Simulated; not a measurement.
# ZrS3 (layers cut from the bulk crystal): the G0W0 gap against the k mesh

How dense a mesh does GW need for ZrS3 (layers cut from the bulk crystal), and how does the time grow?

Program: an electronic-structure code. Level of theory: G0W0 on PBE, plane waves, PAW; PAW set soft_1. Results are calculated unless marked as measured.

## (1) The structure

The cell holds 8 atoms: 6 S and 2 Zr. Cell: a = 5.109 Å, b = 3.612 Å, c = 35.000 Å, α = 90.0°, β = 90.0°, γ = 90.0°. It derives from ZrS3. Vacuum lies along c.

The structure was relaxed with PBE-D3(BJ). The runs that relaxed it are not among those shown. The Coulomb interaction is cut off across the vacuum.

## (2) The 2×2×1 mesh

Now the one-shot GW correction: screening in the RPA, then the self-energy of the levels asked for. This step takes PAW set soft_1 files.

input.yaml

```yaml
crystal:
  lattice:
    - [5.1089150974, 0.0, 0.0]
    - [0.0, 3.6117255699, 0.0]
    - [0.0, 0.0, 35.0]
  atoms:
    - { symbol: S, position: [0.8797050405, 0.75, 0.4157872515] }
    - { symbol: S, position: [0.4714491674, 0.75, 0.4158064238] }
    - { symbol: Zr, position: [0.6756376397, 0.25, 0.4605983688] }
    - { symbol: S, position: [0.175629567, 0.25, 0.4859499107] }
    - { symbol: S, position: [0.675641243, 0.75, 0.5140500893] }
    - { symbol: Zr, position: [0.1756331703, 0.75, 0.5394016312] }
    - { symbol: S, position: [0.3798216426, 0.25, 0.5841935762] }
    - { symbol: S, position: [0.9715657695, 0.25, 0.5842127485] }
  periodic: [true, true, false]
kpoints:
  mp_grid: { grid: [2, 2, 1] }
hamiltonian:
  xc: pbe
  pseudopotentials: { kind: paw, paw: { folder: soft_1 } }
scf:
  occupations: { method: fixed }
gw:
  n_empty_bands: 205
  ecut_chi: 27.0
  qp_bands: [v2, c2]
  qp_kpoints: band_edges
  screening: { model: contour_deformation }
```

The run is started by

```sh
> dft run input.yaml --threads 4 --pin off --max-ram 17510MiB --backend cpu --events-out ev --progress --plain --runs-dir out
```

Numbers of over 12 decimals in the logs are rounded to 6 here.

Log:

```text
Engine: dft, aarch64-unknown-linux-gnu
Pseudopotentials: kind: paw
Pseudopotential: S, paw, valence charge 6, recommended cutoff 420 eV (normal), soft_1/S.paw
Pseudopotential: Zr, paw, valence charge 12, recommended cutoff 420 eV (normal), soft_1/Zr.paw
Functional definition: PBE
  parameter kappa = 0.804
  parameter beta = 0.066725
  exchange = pbe_x(kappa = kappa, mu = beta*pi^2/3)
  correlation = pbe_c(beta = beta)
Crystal: 8 atoms, lattice volume = 645.820 Å³
Basis set: ecut = 420 eV, 12585 PW (Γ)
Bands: 38, of which v1, the nominal top of the filled ones, is band 30 counted from 1 (29 counted from 0)
Symmetry: 4 space group operations
Space group: P21/m (ITA 11), of the structure as read, at distance tolerance 8.6e-5 Å
k-points: 4
Non-local potential: S, projectors of the file, l = 0: 2, l = 1: 2, l = 2: 1
Non-local potential: Zr, projectors of the file, l = 0: 3, l = 1: 2, l = 2: 2, l = 3: 1
PAW form: soft (Blöchl's): semilocal exchange-correlation on the pseudo side does not see the compensation charge
PAW one-centre angular grid: S, 110 points (default); XC on 64 Gauss nodes
PAW one-centre angular grid: Zr, 590 points (default); XC on 64 Gauss nodes
Initial density: superposition of atomic densities (neutral atoms: chi_scale 0, normalization atom)
Initial wavefunctions: pseudopotential atomic-orbital guess
Functional: x = pbe(κ = 0.804, μ = 0.219515), c = pbe(β = 0.066725)
SCF iter   1: F=—  HF=-13790.493152 eV  |F-HF|=—  |Δ(HF+E_count)|=         —  Δρ=2.39e-2  dr2=5.52e0  ethr=3.10e-3  ⟨swp⟩=7.2  Hψ=823  notcnv=0  defer=23
preconditioner: auto → Resta (q_TF=auto, 1.836 Å⁻¹)  ε∞=2.2  [insulator: Δε(μ)=1.434 eV  Ē_g=8.855 eV  n_scr=64 (ndim 8)  ℏωp=9.7 eV  f_vac=0.718  ε∞_Penn≈2.2  vacuum switching on, ρ_ref=5.7e-3 e/Å³]
SCF iter   2: F=—  HF=-13789.035568 eV  |F-HF|=—  |Δ(HF+E_count)|=    1.46e0  Δρ=1.03e-2  dr2=5.55e-1  ethr=3.10e-3  ⟨swp⟩=4.8  Hψ=438  notcnv=0  defer=22
SCF iter   3: F=—  HF=-13788.975035 eV  |F-HF|=—  |Δ(HF+E_count)|=   6.05e-2  Δρ=4.52e-3  dr2=1.31e-1  ethr=9.25e-4  ⟨swp⟩=3.5  Hψ=240  notcnv=0  defer=24
SCF iter   4: F=—  HF=-13788.979099 eV  |F-HF|=—  |Δ(HF+E_count)|=   4.06e-3  Δρ=1.61e-3  dr2=5.96e-2  ethr=2.19e-4  ⟨swp⟩=3.8  Hψ=297  notcnv=0  defer=24
SCF iter   5: F=—  HF=-13788.973391 eV  |F-HF|=—  |Δ(HF+E_count)|=   5.71e-3  Δρ=7.01e-4  dr2=6.78e-3  ethr=9.93e-5  ⟨swp⟩=4.2  Hψ=278  notcnv=0  defer=24
SCF iter   6: F=—  HF=-13788.973073 eV  |F-HF|=—  |Δ(HF+E_count)|=   3.18e-4  Δρ=2.19e-4  dr2=2.61e-4  ethr=1.13e-5  ⟨swp⟩=3.8  Hψ=253  notcnv=0  defer=24
SCF iter   7: F=—  HF=-13788.973249 eV  |F-HF|=—  |Δ(HF+E_count)|=   1.76e-4  Δρ=5.15e-5  dr2=1.31e-5  ethr=4.36e-7  ⟨swp⟩=3.5  Hψ=367  notcnv=0  defer=24
SCF iter   8: F=—  HF=-13788.973252 eV  |F-HF|=—  |Δ(HF+E_count)|=   2.75e-6  Δρ=1.71e-5  dr2=1.45e-6  ethr=2.19e-8  ⟨swp⟩=3.0  Hψ=313  notcnv=0  defer=24
SCF iter   9: F=—  HF=-13788.973252 eV  |F-HF|=—  |Δ(HF+E_count)|=   2.57e-7  Δρ=3.29e-6  dr2=1.26e-7  ethr=2.42e-9  ⟨swp⟩=3.5  Hψ=327  notcnv=0  defer=24
SCF iter  10: F=-13788.973252 eV  HF=-13788.973252 eV  |F-HF|=6.71e-9  |Δ(HF+E_count)|=   5.36e-9  Δρ=1.19e-6  dr2=1.22e-8  ethr=1.67e-10  ⟨swp⟩=19.2  Hψ=875  notcnv=0
SCF 1 converged in 10 iterations: F = -13788.973252 eV  dr2 = 1.22e-8
[...]
NSCF: frozen V_eff on 4 k-points
G₀W₀ screening: q 1/4
[... further progress lines ...]
SCF converged after 10 iterations
Free energy (F): -13788.973252 eV
Harris-Foulkes:  -13788.973252 eV  (|F-HF|=6.71e-9)
Internal energy: -13788.973252 eV  (E = F + TS)
E sigma→0 (E₀):  -13788.973252 eV
Fermi energy:    -6.036491 eV
--- Per-component energies (eV) ---
  E_band       = -1100.567977
  E_kinetic    = 1272.206739
  E_local      = -113370.224103  (includes V_loc(G=0)·N_el)
  E_nonlocal   = 353.528147
  E_hartree    = 55877.825429
  E_xc         = -846.141502
  E_vxc        = -866.008009  (∫ρ·V_xc dr)
  E_paw        = -9578.147173  (= ΣΔE_a)
  E_vpaw       = -245.716204  (= ΣTr[D̂ρ^β])
  E_aug_tail   = -0.000048  (compensation charges beyond the density's cutoff)
  E_ewald      = 52501.979258
  E_smearing   = -0.000000  (= −TS)
  E_closure    = 0.000000  (closes the sum)
  Σ components = -13788.973252   (vs F -13788.973252, Δ=0.00e0)
--- Band table (eV) ---
  k-point 0: bands = [... 26 lower, -6.3108, -6.2699, -6.0431, -6.0365, -4.8827, -4.3724, -2.5195, -2.4837, ... 4 higher]
  k-point 1: bands = [... 26 lower, -7.5649, -7.5649, -6.7159, -6.7159, -2.6393, -2.6393, -2.3676, -2.3676, ... 4 higher]
  k-point 2: bands = [... 26 lower, -6.5787, -6.5784, -6.1490, -6.1487, -4.5208, -4.5202, -4.2794, -4.2791, ... 4 higher]
  k-point 3: bands = [... 26 lower, -7.4843, -7.4843, -6.9137, -6.9137, -4.2033, -4.2033, -2.7370, -2.7370, ... 4 higher]
--- G₀W₀: contour deformation, 6 samples at zero and on the imaginary axis and 1 off it, 4 q-points, 205 empty bands' worth ---
  eigenvalues of the whole cell's RPA ε∞ on this k-mesh (on a slab, of 1 + 4πα/V) = 1.2069, 3.1670, 4.9641; static W/v taken at q = 0 is 0.404456
  bands read: the sum over 235 bands ends inside a degenerate multiplet in 2 slots, whose members it reads at an even weight; the widest, k=1: bands 235 to 236 (counted from 1) at 1/2 each
  gw.qp_kpoints: band_edges: 4 of 4 stored k-points solved, in 1 pass; an edge of the gap read off the rows below is read off those points alone
  `?` marks the rows in doubt; gw_qp.tsv's column doubts and the gw_qp event give each row's grounds
    ik  band        ε_KS         Σx   Σc(E_QP)       V_xc       Z   E_QP_lin       E_QP  E_QP is
     0    29     -6.0431   -18.7655     2.9328   -16.0707  0.7345    -5.8069    -5.8050  root
     0    30     -6.0365   -18.3175     2.4843   -16.0634  0.7361    -5.8080    -5.8063  root
     0    31     -4.8827    -9.0708    -4.2041   -14.1670  0.7422    -3.9426    -3.9905  root
     0    32     -4.3724    -9.5226    -4.5668   -15.0821  0.7314    -3.3067    -3.3796  root
     1    29     -6.7159   -17.8694     2.6424   -15.3631  0.7223    -6.5805    -6.5798  root
     1    30     -6.7159   -17.8694     2.6424   -15.3631  0.7223    -6.5805    -6.5798  root
     1    31     -2.6393   -10.4235    -4.6124   -16.1223  0.7351    -1.4388    -1.5529  root ?
     1    32     -2.6393   -10.4235    -4.6124   -16.1223  0.7351    -1.4388    -1.5529  root ?
     2    29     -6.1490   -18.3713     2.7110   -15.8756  0.7282    -5.9353    -5.9338  root
     2    30     -6.1487   -18.3710     2.7111   -15.8755  0.7282    -5.9347    -5.9332  root
     2    31     -4.5208    -9.6339    -4.0572   -14.6309  0.7341    -3.5228    -3.5810  root
     2    32     -4.5202    -9.6338    -4.0583   -14.6317  0.7341    -3.5225    -3.5806  root
     3    29     -6.9137   -17.6878     2.7001   -15.0777  0.7202    -6.8240    -6.8236  root
     3    30     -6.9137   -17.6878     2.7001   -15.0777  0.7202    -6.8240    -6.8236  root
     3    31     -4.2033    -9.6575    -3.8129   -14.4820  0.7278    -3.1072    -3.1917  root
     3    32     -4.2033    -9.6575    -3.8129   -14.4820  0.7278    -3.1072    -3.1917  root
```

It took 23 s on 4 threads of Arm Neoverse V2, shared host; peak memory 1.9 GiB.

The column dr2 measures how far the density is from self-consistency, as an energy; F and HF (Harris–Foulkes) agree once it is small.

Numbers from this step:

- bands summed: 235
- plane waves in the screening matrix: 219
- q-points in the mesh: 4
- G0W0 gap on the mesh: 1.814 eV
- k of the valence top: 0, 0, 0
- k of the conduction bottom: 0, 0, 0
- starting gap on the mesh: 1.154 eV
- Z at the valence top: 0.7345
- Z at the conduction bottom: 0.7422
- least direct G0W0 gap on the computed points: 1.814 eV

The gap on the mesh goes from 1.15 eV to 1.81 eV, a correction of +0.66 eV. Between the two edge states, bare exchange in place of the xc potential would open the gap by 7.79 eV, and correlation takes back 7.14 eV.

## (3) The 2×4×1 mesh

Only the mesh changes. It samples the long-range screening, which converges on its own terms.

Changes to input.yaml since step 2:

```diff
@@ -16,3 +16,3 @@
 kpoints:
-  mp_grid: { grid: [2, 2, 1] }
+  mp_grid: { grid: [2, 4, 1] }
 hamiltonian:
```

Log:

```text
[...]
Crystal: 8 atoms, lattice volume = 645.820 Å³
Basis set: ecut = 420 eV, 12585 PW (Γ)
Bands: 38, of which v1, the nominal top of the filled ones, is band 30 counted from 1 (29 counted from 0)
[... 1 set-up line as in the run before ...]
[...]
k-points: 6 of 8
[...]
SCF iter   1: F=—  HF=-13791.051569 eV  |F-HF|=—  |Δ(HF+E_count)|=         —  Δρ=2.30e-2  dr2=5.08e0  ethr=3.10e-3  ⟨swp⟩=7.5  Hψ=1289  notcnv=0  defer=35
[...]
SCF iter   9: F=-13789.652408 eV  HF=-13789.652408 eV  |F-HF|=2.70e-8  |Δ(HF+E_count)|=   7.28e-7  Δρ=2.10e-6  dr2=3.33e-8  ethr=1.67e-10  ⟨swp⟩=17.7  Hψ=1592  notcnv=0
SCF 1 converged in 9 iterations: F = -13789.652408 eV  dr2 = 3.33e-8
[...]
NSCF: frozen V_eff on 6 k-points
G₀W₀ screening: q 1/6
[... further progress lines ...]
SCF converged after 9 iterations
Free energy (F): -13789.652408 eV
[...]
Internal energy: -13789.652408 eV  (E = F + TS)
[...]
0    29     -6.0628   -18.4841     2.5341   -16.0570  0.7542    -5.9561    -5.9558  root
     0    30     -6.0392   -18.2705     2.3242   -16.0562  0.7517    -5.9296    -5.9293  root
     0    31     -4.8596    -9.2654    -3.8970   -14.2100  0.7607    -3.7524    -3.8120  root
     0    32     -4.3354    -9.7504    -4.2281   -15.1145  0.7518    -3.1054    -3.1994  root
     1    29     -6.5277   -17.9025     2.4821   -15.3582  0.7356    -6.5899    -6.5897  root
     1    30     -6.5148   -18.1606     2.7469   -15.3161  0.7406    -6.6126    -6.6124  root
     1    31     -3.6412    -9.9897    -4.3822   -15.6164  0.7467    -2.3391    -2.3965  root
     1    32     -3.2861   -10.2756    -4.4434   -15.9572  0.7379    -1.9911    -2.0479  root
     3    29     -6.1376   -18.1506     2.3495   -15.8661  0.7495    -6.0727    -6.0726  root
     3    30     -6.1373   -18.1505     2.3494   -15.8660  0.7495    -6.0724    -6.0723  root
     3    31     -4.4950    -9.6819    -3.8404   -14.6286  0.7511    -3.3118    -3.3887  root
     3    32     -4.4944    -9.6822    -3.8411   -14.6294  0.7511    -3.3114    -3.3882  root
[key lines of the parts left out:]
Fermi energy:    -6.039157 eV
```

Wall time 39 s (4 threads); peak memory 2 GiB; 2.5 min of CPU time.

This step gave:

| Quantity | Value |
| --- | --- |
| bands summed | 235 |
| plane waves in the screening matrix | 219 |
| q-points in the mesh | 8 |
| G0W0 gap on the mesh | 2.117 eV |
| k of the valence top | 0, 0, 0 |
| k of the conduction bottom | 0, 0, 0 |
| starting gap on the mesh | 1.180 eV |
| Z at the valence top | 0.7517 |
| Z at the conduction bottom | 0.7607 |
| least direct G0W0 gap on the computed points | 2.117 eV |

Against the run with 2×2×1 mesh, 205 empty bands, screening to 27 eV, PAW set soft_1 files, the gap moves by +0.30 eV, while the start moved by +0.03 eV.

## (4) The 4×4×1 mesh

Changes to input.yaml since step 3:

```diff
@@ -16,3 +16,3 @@
 kpoints:
-  mp_grid: { grid: [2, 4, 1] }
+  mp_grid: { grid: [4, 4, 1] }
 hamiltonian:
```

Log:

```text
[...]
Crystal: 8 atoms, lattice volume = 645.820 Å³
Basis set: ecut = 420 eV, 12585 PW (Γ)
Bands: 38, of which v1, the nominal top of the filled ones, is band 30 counted from 1 (29 counted from 0)
[... 1 set-up line as in the run before ...]
[...]
k-points: 9 of 16
[...]
3    31     -4.6105    -9.5922    -3.9026   -14.6518  0.7573    -3.4012    -3.4535  root
     3    32     -4.3390    -9.8543    -4.1050   -15.1857  0.7524    -3.0527    -3.1126  root
     6    29     -6.1563   -18.2181     2.3479   -15.8701  0.7498    -6.1564    -6.1565  root
     6    30     -6.1559   -18.2181     2.3478   -15.8700  0.7498    -6.1561    -6.1562  root
     6    31     -4.5118    -9.8402    -3.6139   -14.6259  0.7555    -3.2872    -3.3400  root
     6    32     -4.5111    -9.8402    -3.6147   -14.6266  0.7555    -3.2866    -3.3394  root
[key lines of the parts left out:]
SCF converged after 10 iterations
Free energy (F): -13789.871931 eV
Fermi energy:    -5.958417 eV
```

Elapsed: 69 s, on 4 threads; peak memory 2 GiB.

This step gave:

| Quantity | Value |
| --- | --- |
| bands summed | 235 |
| plane waves in the screening matrix | 219 |
| G0W0 gap on the mesh | 2.110 eV |
| k of the valence top | 0.25, 0, 0 |
| k of the conduction bottom | 0, 0, 0 |
| starting gap on the mesh | 1.093 eV |
| least direct G0W0 gap on the computed points | 2.149 eV |

Against the run with 2×4×1 mesh, 205 empty bands, screening to 27 eV, PAW set soft_1 files, the gap moves by −0.007 eV, while the start moved by −0.09 eV. A band edge is found at another k point on this mesh.

## (5) The 4×6×1 mesh

Changes to input.yaml since step 4:

```diff
@@ -16,3 +16,3 @@
 kpoints:
-  mp_grid: { grid: [4, 4, 1] }
+  mp_grid: { grid: [4, 6, 1] }
 hamiltonian:
```

Log:

```text
[...]
Crystal: 8 atoms, lattice volume = 645.820 Å³
Basis set: ecut = 420 eV, 12585 PW (Γ)
Bands: 38, of which v1, the nominal top of the filled ones, is band 30 counted from 1 (29 counted from 0)
[... 1 set-up line as in the run before ...]
[...]
k-points: 12 of 24
[...]
1    32     -3.6826   -10.2606    -4.0934   -15.6230  0.7495    -2.3456    -2.4136  root
[...]
9    29     -6.5578   -17.7742     2.3077   -15.3881  0.7501    -6.6363    -6.6361  root
     9    30     -6.5578   -17.7742     2.3077   -15.3881  0.7501    -6.6363    -6.6361  root
     9    31     -4.3764   -10.0095    -3.3141   -14.5229  0.7600    -3.1269    -3.1771  root
     9    32     -4.3759   -10.0100    -3.3139   -14.5232  0.7600    -3.1264    -3.1767  root
[key lines of the parts left out:]
SCF converged after 9 iterations
Free energy (F): -13789.901820 eV
Fermi energy:    -5.966777 eV
```

It took 2.3 min on 4 threads; peak memory 2.2 GiB; 8.8 min of CPU time.

This step gave:

```yaml
bands_summed: 235
plane_waves_in_the_screening_matrix: 219
g0w0_gap_on_the_mesh: 2.221 eV
k_of_the_valence_top: 0.25, 0, 0
k_of_the_conduction_bottom: 0, 0, 0
starting_gap_on_the_mesh: 1.098 eV
least_direct_g0w0_gap_on_the_computed_points: 2.268 eV
```

Against the run with 4×4×1 mesh, 205 empty bands, screening to 27 eV, PAW set soft_1 files, the gap moves by +0.11 eV.

## (6) The meshes together

Times are wall times on 4 threads of Arm Neoverse V2, shared host, good to a factor of about two.

| mesh | points | irreducible | start (eV) | G0W0 (eV) | shift (eV) | mean of 1 + 4πα/V (set by the cell height) | time |
| --- | --- | --- | --- | --- | --- | --- | --- |
| 2×2×1 | 4 | 4 | 1.154 | 1.814 | +0.661 | 3.11 | 23 s |
| 2×4×1 | 8 | 6 | 1.180 | 2.117 | +0.938 | 2.65 | 39 s |
| 4×4×1 | 16 | 9 | 1.093 | 2.110 | +1.017 | 2.53 | 69 s |
| 4×6×1 | 24 | 12 | 1.098 | 2.221 | +1.123 | 2.42 | 2.3 min |

## (7) Outcome

| Item | Value |
| --- | --- |
| 2×2×1 | 1.814 eV (shift +0.661) |
| 2×4×1 | 2.117 eV (shift +0.938) |
| 4×4×1 | 2.110 eV (shift +1.017) |
| 4×6×1 | 2.221 eV (shift +1.123) |
| settings | PBE start, 205 empty bands, 27 eV |

In words: The shift is +0.66 eV on 2×2×1 and +1.12 eV on 4×6×1; the last step moves it by +0.106 eV. The mean of 1 + 4πα/V (set by the cell height) ranges from 2.42 to 3.11 and ends at 2.42; the coarsest mesh overstates it. The starting gap changes too, by 0.09 eV, since the meshes hold different points and converge the density differently. From 4 to 24 points the time grows 5.9-fold. Bands and cutoff are modest here, so the values stand off the basis limit. Mesh or cutoff lie under what a gap needs, so these runs test behaviour and cost; their gaps are not to be quoted. The mesh in the plane is coarse for a sheet; gap and any exciton binding can still move on denser ones. The many-body steps are scalar-relativistic: spin-orbit coupling is not in them.

[Paths, hosts, dates, memory and timing lines, banners, echoed tables and standing remarks are left out of the program output.]

[Logs are printed without paths, hosts, clocks, repeated set-up lines and the standing remarks that a program may print on its own settings, such as how far it seeks lower states.]

[Runs of the session that timed out or met a known fault of the program may be left out.]

[Cells called generated may have been cut or substituted from an entry of the Crystallography Open Database or the Materials Project.]

[Hosts, paths, dates, database ids (printed as entryN), source tags and the programs' standing remarks are cut or masked in the printed files.]
